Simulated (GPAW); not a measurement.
A computed O K-edge spectrum of one site in a crystal of Li, O and Ti, with its zero at a photon energy of about 526.2 eV (raw 535.0 eV, less 8.8 eV of added terms; LDA puts this hole about 4 eV below PBE, itself good to a few eV). Method: GPAW, LDA, excited-electron core hole (neutral cell) in a small cell, dipole transitions, broadening that rises with energy.

Energy from the lowest empty level; intensity scaled to a mean of 1 over the first 20 eV:

| E (eV) | intensity |
| --- | --- |
| -2.0 | 0.00 |
| -1.5 | 0.00 |
| -1.0 | 0.01 |
| -0.5 | 0.11 |
| 0.0 | 0.55 |
| 0.5 | 1.03 |
| 1.0 | 1.13 |
| 1.5 | 1.08 |
| 2.0 | 1.01 |
| 2.5 | 1.61 |
| 3.0 | 1.91 |
| 3.5 | 0.99 |
| 4.0 | 0.58 |
| 4.5 | 1.07 |
| 5.0 | 1.65 |
| 5.5 | 1.29 |
| 6.0 | 0.71 |
| 6.5 | 0.74 |
| 7.0 | 1.12 |
| 7.5 | 1.43 |
| 8.0 | 1.41 |
| 8.5 | 1.31 |
| 9.0 | 1.35 |
| 9.5 | 1.46 |
| 10.0 | 1.65 |
| 10.5 | 1.92 |
| 11.0 | 2.06 |
| 11.5 | 1.93 |
| 12.0 | 1.63 |
| 12.5 | 1.32 |
| 13.0 | 1.00 |
| 13.5 | 0.67 |
| 14.0 | 0.43 |
| 14.5 | 0.28 |
| 15.0 | 0.22 |
| 15.5 | 0.20 |
| 16.0 | 0.23 |
| 16.5 | 0.30 |
| 17.0 | 0.38 |
| 17.5 | 0.45 |
| 18.0 | 0.47 |
| 18.5 | 0.46 |
| 19.0 | 0.44 |
| 19.5 | 0.42 |
| 20.0 | 0.43 |
| 20.5 | 0.45 |
| 21.0 | 0.48 |
| 21.5 | 0.51 |
| 22.0 | 0.54 |
| 22.5 | 0.56 |
| 23.0 | 0.57 |
| 23.5 | 0.58 |
| 24.0 | 0.58 |
| 24.5 | 0.59 |
| 25.0 | 0.59 |
| 25.5 | 0.61 |
| 26.0 | 0.64 |
| 26.5 | 0.68 |
| 27.0 | 0.76 |
| 27.5 | 0.88 |
| 28.0 | 1.03 |
| 28.5 | 1.21 |
| 29.0 | 1.38 |
| 29.5 | 1.54 |
| 30.0 | 1.65 |
| 30.5 | 1.70 |
| 31.0 | 1.70 |
| 31.5 | 1.64 |
| 32.0 | 1.56 |

Question: Which coordination does this site have?

A K edge sees empty p states; the first features are O p mixed into the empty d states of the Ti neighbours, and the broad ones above probably into the cations' higher empty bands. It is atom 2 of LiTiO2 (R3m), with 3 Ti at 2.07 Å and 3 Li at 2.13 Å (octahedral, site symmetry 3m). Its main maxima below 24 eV lie at 0.9 eV (1.14), 2.9 eV (1.99), 5.1 eV (1.66), 7.7 eV (1.46), 11.0 eV (2.06) and 18.0 eV (0.47). A near-edge spectrum doesn't fix the structure by itself; it is matched against candidates. The primitive cell holds an odd number of electrons, so a spin-paired run has to come out metallic; that is right for a metal, but some such compounds are magnetic or distorted insulators. The crystal has 2 inequivalent O sites and not all are shown here, while a measurement adds them all. The holes are only 5.8 Å apart, so the shape is probably not converged with cell size; no larger cell was run here. The mesh is coarse (0.26 Å⁻¹ between points), so small maxima may be mesh ripples. The structure is a computed Materials Project entry and may be a hypothetical form.

Measured cost of the runs behind these results (GPAW, LDA, LiTiO2, cutoff 500 eV), all on 2 MPI ranks of Arm Neoverse V1, shared host:

| run | atoms | k-mesh | spectrum's k-mesh | empty bands | core hole | wall time |
| --- | --- | --- | --- | --- | --- | --- |
| SCF | 4 | 10×10×10 | – | – | – | 2.9 min |
| core-level spectrum | 16 | 4×4×4 | 5×5×5 | 115 | XCH | 11 min |

[Hosts, paths, dates, database ids (printed as entryN), source tags and the programs' standing remarks are cut or masked in the printed files.]

[Lists of maxima count a maximum above −3 eV only where it reaches 4 % of the highest in the window and stands out from its surroundings by 2 % of it (1.5 % where it reaches 55 %); shoulders and weaker maxima are passed over, and of the rest the first, up to two pre-edge ones and the few strongest are named.]
